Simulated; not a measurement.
# Grüneisen parameters and expansion of GaSb (F-43m)

Wanted: mode Grüneisen parameters of GaSb and a free-energy fit over volumes.

Main program and level: unnamed code; DFT LDA, scalar-relativistic, plane waves, PAW.

The database entry behind the starting cell differs from later determinations by our own check (about 0.4 % long), so it need not match the best structure at ambient conditions.

### Step 1. Starting point

Symmetry: F-43m, No. 216, cubic system. The conventional cell has a = 6.118 Å, b = 6.118 Å, c = 6.118 Å, α = 90.00°, β = 90.00°, γ = 90.00°. Nearest to Ga lie 4 Sb at 2.65 Å. Nearest to Sb lie 4 Ga at 2.65 Å. Farther neighbours are not listed.

### Step 2. A first coarse run

A cheap single point shows whether the cell is a metal or an insulator and how far it is from rest; that sets the k-mesh and the occupations of what follows.

Contents of input.yaml:

```yaml
crystal:
  lattice:
    - [0.0, 3.059, 3.059]
    - [3.059, 0.0, 3.059]
    - [3.059, 3.059, 0.0]
  atoms:
    - { symbol: Ga, position: [0.0, 0.0, 0.0] }
    - { symbol: Sb, position: [0.25, 0.25, 0.25] }
kpoints:
  mp_grid: { grid: [6, 6, 6] }
hamiltonian:
  xc: lda
scf:
  occupations: { method: gaussian, width: 0.1 }
output:
  forces: true
  stress: true
  eigenvalues: true
```

Command:

```bash
$ dft run input.yaml --threads 4 --pin off --max-ram 8192MiB --backend cpu --events-out ev --progress --plain --runs-dir out
```

Numbers of over 12 decimals in the logs are rounded to 6 here.

Output:

```text
Engine: dft, aarch64-unknown-linux-gnu
Pseudopotentials: kind: paw
Pseudopotential: Ga, paw, valence charge 13, recommended cutoff 420 eV (normal), Ga.paw
Pseudopotential: Sb, paw, valence charge 15, recommended cutoff 420 eV (normal), Sb.paw
Functional definition: SPW92
  exchange = slater_x
  correlation = pw_c
Crystal: 2 atoms, lattice volume = 57.249 Å³
Basis set: ecut = 420 eV, 1139 PW (Γ)
Bands: 18, of which v1, the nominal top of the filled ones, is band 14 counted from 1 (13 counted from 0)
Symmetry: 24 space group operations
Space group: F-43m (ITA 216), of the structure as read, at distance tolerance 3.9e-5 Å
k-points: 16 of 216 (time reversal used)
Non-local potential: Ga, projectors of the file, l = 0: 2, l = 1: 2, l = 2: 3, l = 3: 1
Non-local potential: Sb, projectors of the file, l = 0: 2, l = 1: 2, l = 2: 2, l = 3: 2
PAW form: soft (Blöchl's): semilocal exchange-correlation on the pseudo side does not see the compensation charge
PAW frozen core: Ga, regenerated for the run's functional, and the local potential with it (the file was generated under x = pbe(κ = 0.804, μ = 0.219515), c = pbe(β = 0.066725))
PAW frozen core: Sb, regenerated for the run's functional, and the local potential with it (the file was generated under x = pbe(κ = 0.804, μ = 0.219515), c = pbe(β = 0.066725))
PAW one-centre angular grid: Ga, 590 points (default); XC on 64 Gauss nodes
PAW one-centre angular grid: Sb, 590 points (default); XC on 64 Gauss nodes
Initial density: superposition of atomic densities (neutral atoms: chi_scale 0, normalization atom), corrected by the library's trained network
Initial wavefunctions: pseudopotential atomic-orbital guess
Functional: x = slater, c = lda
SCF iter   1: F=—  HF=-10043.013421 eV  |F-HF|=—  |Δ(HF+E_count)|=         —  Δρ=5.42e-3  dr2=7.42e-3  ethr=1.77e-3  ⟨swp⟩=5.9  Hψ=1482  notcnv=0
preconditioner: auto → none  [insulator: Δε(μ)=0.266 eV  Ē_g=14.578 eV  σ=0.100 eV  W_gap=0.67  n_scr=14 (ndim 8)  ℏωp=20.8 eV  f_vac=0.091  D(μ)=0.14/eV (n_scr^D=0)  ε∞_Penn≈3.0]
SCF iter   2: F=—  HF=-10043.009671 eV  |F-HF|=—  |Δ(HF+E_count)|=   3.75e-3  Δρ=2.45e-3  dr2=1.19e-3  ethr=2.65e-5  ⟨swp⟩=2.5  Hψ=602  notcnv=0
SCF iter   3: F=—  HF=-10043.009624 eV  |F-HF|=—  |Δ(HF+E_count)|=   4.66e-5  Δρ=4.32e-4  dr2=1.20e-4  ethr=4.24e-6  ⟨swp⟩=2.9  Hψ=571  notcnv=0
SCF iter   4: F=—  HF=-10043.009589 eV  |F-HF|=—  |Δ(HF+E_count)|=   3.58e-5  Δρ=2.02e-4  dr2=1.43e-5  ethr=4.30e-7  ⟨swp⟩=2.0  Hψ=433  notcnv=0
SCF iter   5: F=—  HF=-10043.009577 eV  |F-HF|=—  |Δ(HF+E_count)|=   1.18e-5  Δρ=3.15e-5  dr2=4.40e-7  ethr=5.12e-8  ⟨swp⟩=2.0  Hψ=431  notcnv=0
SCF iter   6: F=-10043.009577 eV  HF=-10043.009577 eV  |F-HF|=1.50e-9  |Δ(HF+E_count)|=   6.39e-8  Δρ=5.30e-6  dr2=1.32e-8  ethr=3.57e-10  ⟨swp⟩=5.5  Hψ=1337  notcnv=0
SCF 1 converged in 6 iterations: F = -10043.009577 eV  dr2 = 1.32e-8
  greatest PAW one-centre occupation: 0.998 electrons in one spin orbital (limit 2), on the Sb atom at site 1 (counted from 0), in its partial waves of l = 2
SCF converged after 6 iterations
Free energy (F): -10043.009577 eV
Harris-Foulkes:  -10043.009577 eV  (|F-HF|=1.50e-9)
Internal energy: -10043.008857 eV  (E = F + TS)
E sigma→0 (E₀):  -10043.009217 eV
Entropy (-TS):   -0.000719 eV (-0.360 meV/atom)
Fermi energy:    7.424400 eV
--- Per-component energies (eV) ---
  E_band       = -270.258426
  E_kinetic    = 324.839595
  E_local      = -3923.579424  (includes V_loc(G=0)·N_el)
  E_nonlocal   = 793.177704
  E_hartree    = 1800.661257
  E_xc         = -206.540588
  E_vxc        = -155.763698  (∫ρ·V_xc dr)
  E_paw        = -6339.935460  (= ΣΔE_a)
  E_vpaw       = -910.260541  (= ΣTr[D̂ρ^β])
  E_aug_tail   = -0.000107  (compensation charges beyond the density's cutoff)
  E_ewald      = -2493.919138
  E_core_change = 2.287303  (= ΣΔE_core)
  E_smearing   = -0.000719  (= −TS)
  E_closure    = -0.000000  (closes the sum)
  Σ components = -10043.009577   (vs F -10043.009577, Δ=0.00e0)
--- Forces (eV/Å), atoms counted from 1 ---
  atom   1  Ga     0.00000000    -0.00000000     0.00000000
  atom   2  Sb    -0.00000000     0.00000000    -0.00000000
  max |Σ_I F_I| component: 7.40e-17 eV/Å
--- Stress (GPa, compression-positive) ---
       -1.645290      -0.000000      -0.000000
        0.000000      -1.645290       0.000000
       -0.000000       0.000000      -1.645290
  P = ⅓ Tr σ = -1.6453 GPa (-16.453 kbar)
--- Band table (eV; the first three rows and the last of 16) ---
  k-point 0: bands = [... 10 lower, -4.1443, 7.2136, 7.3939, 7.3939, 7.3939, 10.1626, 10.1626, 10.1626]
  k-point 1: bands = [... 10 lower, -3.8634, 4.6199, 6.9929, 6.9929, 8.2878, 10.7022, 10.7022, 11.2611]
  k-point 2: bands = [... 10 lower, -3.1161, 2.1695, 6.4516, 6.4516, 7.8643, 11.1518, 11.1518, 13.7099]
  k-point 15: bands = [... 10 lower, -1.6854, 0.6452, 4.2062, 4.3800, 9.8950, 10.1547, 13.4197, 13.4511]
```

The job ended after 0.96 s (4 threads of Arm Neoverse V2, shared host; peak memory 0.32 GiB; 1.9 s of CPU time).

Reading the cycles: dr2 is the Hartree energy of the density residual (eV), the measure of convergence; HF is the Harris–Foulkes estimate of the energy, which meets the free energy F at convergence.

This step gave:

| Quantity | Value |
| --- | --- |
| pressure | -1.645 GPa |
| volume per atom | 28.62 Å³ |
| gap on the k-mesh | 0 eV |

The start is under -1.6 GPa at this level and looks like a metal on this mesh.

### Step 3. Finding the static equilibrium

Phonons are second derivatives about a minimum, so cell and atoms are relaxed first, inside the symmetry of the start.

input.yaml, the sections that differ from step 2:

```yaml
kpoints:
  mp_grid: { grid: [12, 12, 12] }
relax:
  adjacent_minimum: "off"
  f_tol: 0.005
  max_steps: 80
  cell: { stress_tol: 0.05 }
# crystal, hamiltonian, scf, output: as in step 2
```

Output:

```text
[...]
Crystal: 2 atoms, lattice volume = 57.249 Å³
Basis set: ecut = 420 eV, 1139 PW (Γ)
Bands: 18, of which v1, the nominal top of the filled ones, is band 14 counted from 1 (13 counted from 0)
Symmetry: 24 space group operations
[...]
k-points: 72 of 1728 (time reversal used)
[...]
SCF iter   1: F=—  HF=-10043.046359 eV  |F-HF|=—  |Δ(HF+E_count)|=         —  Δρ=5.72e-3  dr2=8.98e-3  ethr=1.77e-3  ⟨swp⟩=5.9  Hψ=6677  notcnv=0
[...]
SCF iter   6: F=-10043.042495 eV  HF=-10043.042495 eV  |F-HF|=3.30e-9  |Δ(HF+E_count)|=   7.33e-8  Δρ=4.69e-6  dr2=1.22e-8  ethr=3.57e-10  ⟨swp⟩=5.6  Hψ=6000  notcnv=0
SCF 1 converged in 6 iterations: F = -10043.042495 eV  dr2 = 1.22e-8
[...]
relax step   1: F+E_penalty+E_count = -10043.04249472 eV  Δ(F+E_penalty+E_count) = +0.000e0 eV  max|allowed force component| = 1.527e-16 eV/Å  Δτ_max = 0.0000 Å  P = -1.747 GPa  Ω = 57.249 Å³  (6 SCF iters, dr2 threshold 1.00e-7 eV, accepted)
Crystal: 2 atoms, lattice volume = 54.709 Å³
Basis set: ecut = 420 eV, 1067 PW (Γ)
[...]
iter 1 solved again at ethr=6.76e-6 eV; its pass at ethr=3.10e-3 eV (dr2=1.89e-3 eV) is discarded
[...]
SCF iter   5: F=-10043.052567 eV  HF=-10043.052567 eV  |F-HF|=3.79e-8  |Δ(HF+E_count)|=   3.88e-7  Δρ=2.13e-5  dr2=1.28e-7  ethr=7.14e-10  ⟨swp⟩=3.6  Hψ=6139  notcnv=0
SCF 2 converged in 5 iterations: F = -10043.052567 eV  dr2 = 1.28e-7
relax step   2: F+E_penalty+E_count = -10043.05256717 eV  Δ(F+E_penalty+E_count) = -1.007e-2 eV  max|allowed force component| = 3.701e-17 eV/Å  Δτ_max = 0.0000 Å  P = +0.637 GPa  Ω = 54.709 Å³  energy of the carried Pulay correction = +4.767e-4 eV  (5 SCF iters, dr2 threshold 2.00e-7 eV, accepted)
Crystal: 2 atoms, lattice volume = 55.365 Å³
[...]
SCF iter   4: F=-10043.053649 eV  HF=-10043.053649 eV  |F-HF|=9.50e-8  |Δ(HF+E_count)|=   4.69e-7  Δρ=1.76e-5  dr2=1.23e-7  ethr=7.14e-10  ⟨swp⟩=7.1  Hψ=6861  notcnv=0
SCF 3 converged in 4 iterations: F = -10043.053649 eV  dr2 = 1.23e-7
relax step   3: F+E_penalty+E_count = -10043.05364860 eV  Δ(F+E_penalty+E_count) = -1.081e-3 eV  max|allowed force component| = 2.891e-17 eV/Å  Δτ_max = 0.0000 Å  P = -0.039 GPa  Ω = 55.365 Å³  energy of the carried Pulay correction = +3.515e-4 eV  (4 SCF iters, dr2 threshold 2.00e-7 eV, accepted)
[...]
SCF iter   5: F=-10043.053282 eV  HF=-10043.053282 eV  |F-HF|=7.28e-12  |Δ(HF+E_count)|=  2.55e-11  Δρ=2.59e-7  dr2=1.47e-11  ethr=1.00e-12  ⟨swp⟩=4.9  Hψ=6394  notcnv=0
SCF 4 converged in 5 iterations: F = -10043.053282 eV  dr2 = 1.47e-11
relax step   4: F+E_penalty+E_count = -10043.05328207 eV  Δ(F+E_penalty+E_count) = +3.665e-4 eV  max|allowed force component| = 6.476e-17 eV/Å  Δτ_max = 0.0000 Å  P = -0.037 GPa  Ω = 55.365 Å³  stress off target by 3.71e-2 GPa  SCF on the basis re-selected at this cell (its energy is not comparable with the rows above)  (5 SCF iters)
basis re-selected at this cell: Δ(F+E_penalty+E_count) = +3.665e-4 eV, ΔP = +0.002 GPa vs the last step (what re-selecting the basis moved, of the pressure what is left beyond the Pulay correction that the steps carried, after the strain that the cell walked since its last selection, with what the two solves' SCF thresholds leave and, on support functions, any second-order correction that the steps lacked; it is no m [...]
SCF converged after 5 iterations
Free energy (F): -10043.053282 eV
[...]
Internal energy: -10043.053173 eV  (E = F + TS)
E sigma→0 (E₀):  -10043.053228 eV
Entropy (-TS):   -0.000109 eV (-0.055 meV/atom)
Fermi energy:    7.895832 eV
[...]
--- Stress (GPa, compression-positive) ---
       -0.037100      -0.000000       0.000000
       -0.000000      -0.037100       0.000000
       -0.000000       0.000000      -0.037100
  P = ⅓ Tr σ = -0.0371 GPa (-0.371 kbar)
--- Band table (eV; the first three rows and the last of 72) ---
  k-point 0: bands = [... 10 lower, -3.9471, 7.8261, 7.8261, 7.8261, 7.8869, 10.5931, 10.5931, 10.5931]
  k-point 1: bands = [... 10 lower, -3.8728, 6.4940, 7.6957, 7.6957, 8.7447, 10.7701, 10.7701, 10.8565]
  k-point 2: bands = [... 10 lower, -3.6542, 5.0527, 7.4031, 7.4031, 8.8265, 11.1556, 11.1556, 11.7965]
  k-point 71: bands = [... 10 lower, -1.3373, 0.9750, 4.3181, 4.5432, 11.5669, 12.1080, 12.2524, 12.5502]
--- Relaxed structure (3 steps of the walk, 3 accepted, 1 SCFs on fresh bases) ---
  F+E_penalty+E_count = -10043.05328207 eV   max|allowed force component| = 6.476e-17 eV/Å   (the final SCF, on the basis selected at the relaxed cell)
  cell:  # Å, volume = 55.3650 Å³
    - [0, 3.025067, 3.025067]
    - [3.025067, 0, 3.025067]
    - [3.025067, 3.025067, 0]
  atoms:
    - { symbol: Ga, position: [0, 0, 0] }
    - { symbol: Sb, position: [0.25, 0.25, 0.25] }
```

Run time: 6.3 s. Hardware: 4 threads; peak memory 0.43 GiB; 24 s of CPU time.

The steps of the relaxation:

```tsv
step	energy less that of the first step (eV)	largest force component (eV/Å)	pressure (GPa)	volume (Å³)
1	0.0000	0.0000	-1.75	57.25
2	-0.0101	0.0000	0.64	54.71
3	-0.0112	0.0000	-0.04	55.36
4*	-0.0108	0.0000	-0.04	55.36
```

Relaxation steps marked * repeat the geometry before them on a plane-wave basis chosen anew for their cell, so energy and pressure can jump there.

The run keeps the 24 symmetry operations that it works with, so distortions that break them were not tested.

```tsv
conventional cell, symmetrised	before	after	change
a (Å)	6.118	6.050	-1.1 %
b (Å)	6.118	6.050	-1.1 %
c (Å)	6.118	6.050	-1.1 %
volume (Å³/atom)	28.62	27.68	-3.3 %
```

The relaxed structure:

```xyz
2
Lattice="0.0000 3.0251 3.0251 3.0251 0.0000 3.0251 3.0251 3.0251 0.0000" Properties=species:S:1:pos:R:3 pbc="T T T"
Ga    0.0000    0.0000    0.0000
Sb    1.5125    1.5125    1.5125
```

Numbers from this step:

- pressure: -0.03710 GPa
- volume per atom: 27.68 Å³

The relaxation ends with a pressure of -0.04 GPa.

### Step 4. Tight relaxation

The thresholds are tightened for a last relaxation ahead of the phonons, and where mesh or smearing change with them the cell follows.

input.yaml, the sections that differ from step 3:

```yaml
crystal:
  lattice:
    - [0.0, 3.0250672075, 3.0250672075]
    - [3.0250672075, 0.0, 3.0250672075]
    - [3.0250672075, 3.0250672075, 0.0]
  atoms:
    - { symbol: Ga, position: [0.0, 0.0, 0.0] }
    - { symbol: Sb, position: [0.25, 0.25, 0.25] }
scf:
  occupations: { method: methfessel_paxton, width: 0.15 }
relax:
  adjacent_minimum: "off"
  f_tol: 0.001
  max_steps: 60
  cell: { stress_tol: 0.01 }
# kpoints, hamiltonian, output: as in step 3
```

Output:

```text
[...]
Crystal: 2 atoms, lattice volume = 55.365 Å³
Basis set: ecut = 420 eV, 1067 PW (Γ)
Bands: 18, of which v1, the nominal top of the filled ones, is band 14 counted from 1 (13 counted from 0)
Symmetry: 24 space group operations
[...]
k-points: 72 of 1728 (time reversal used)
[...]
k-point 71: bands = [... 10 lower, -1.3288, 0.9822, 4.3250, 4.5502, 11.5807, 12.1191, 12.2651, 12.5608]
--- Relaxed structure (3 steps of the walk, 3 accepted, 1 SCFs on fresh bases) ---
[...]
cell:  # Å, volume = 55.3207 Å³
    - [0, 3.024260, 3.024260]
    - [3.024260, 0, 3.024260]
    - [3.024260, 3.024260, 0]
  atoms:
    - { symbol: Ga, position: [0, 0, 0] }
    - { symbol: Sb, position: [0.250000, 0.250000, 0.250000] }
[key lines of the parts left out:]
SCF converged after 6 iterations
Free energy (F): -10043.053147 eV
Fermi energy:    7.861934 eV
P = ⅓ Tr σ = -0.0000 GPa (-0.000 kbar)
```

Elapsed: 6.2 s, on 4 threads; peak memory 0.43 GiB.

Little changed from the start: no atom moved by 0.005 Å and no cell edge by 0.1 %.

Numbers from this step:

- pressure: -2.43e-5 GPa
- volume per atom: 27.66 Å³
- gap on the k-mesh: 0.06656 eV

The residual pressure is -2.4e-5 GPa, small enough for phonons.

[end of part 1 of 4]

[Logs are printed without paths, hosts, clocks, repeated set-up lines and the standing remarks that a program may print on its own settings, such as how far it seeks lower states.]

[Hosts, paths, dates, database ids (printed as entryN), source tags and the programs' standing remarks are cut or masked in the printed files.]

[A step with changed settings may run another functional than the one named; its input shows which.]

[Pressures of single members of a volume series are the stress at the run's cutoff; with an incomplete basis they can lie off −dE/dV of the same runs, and they are not shown converged.]
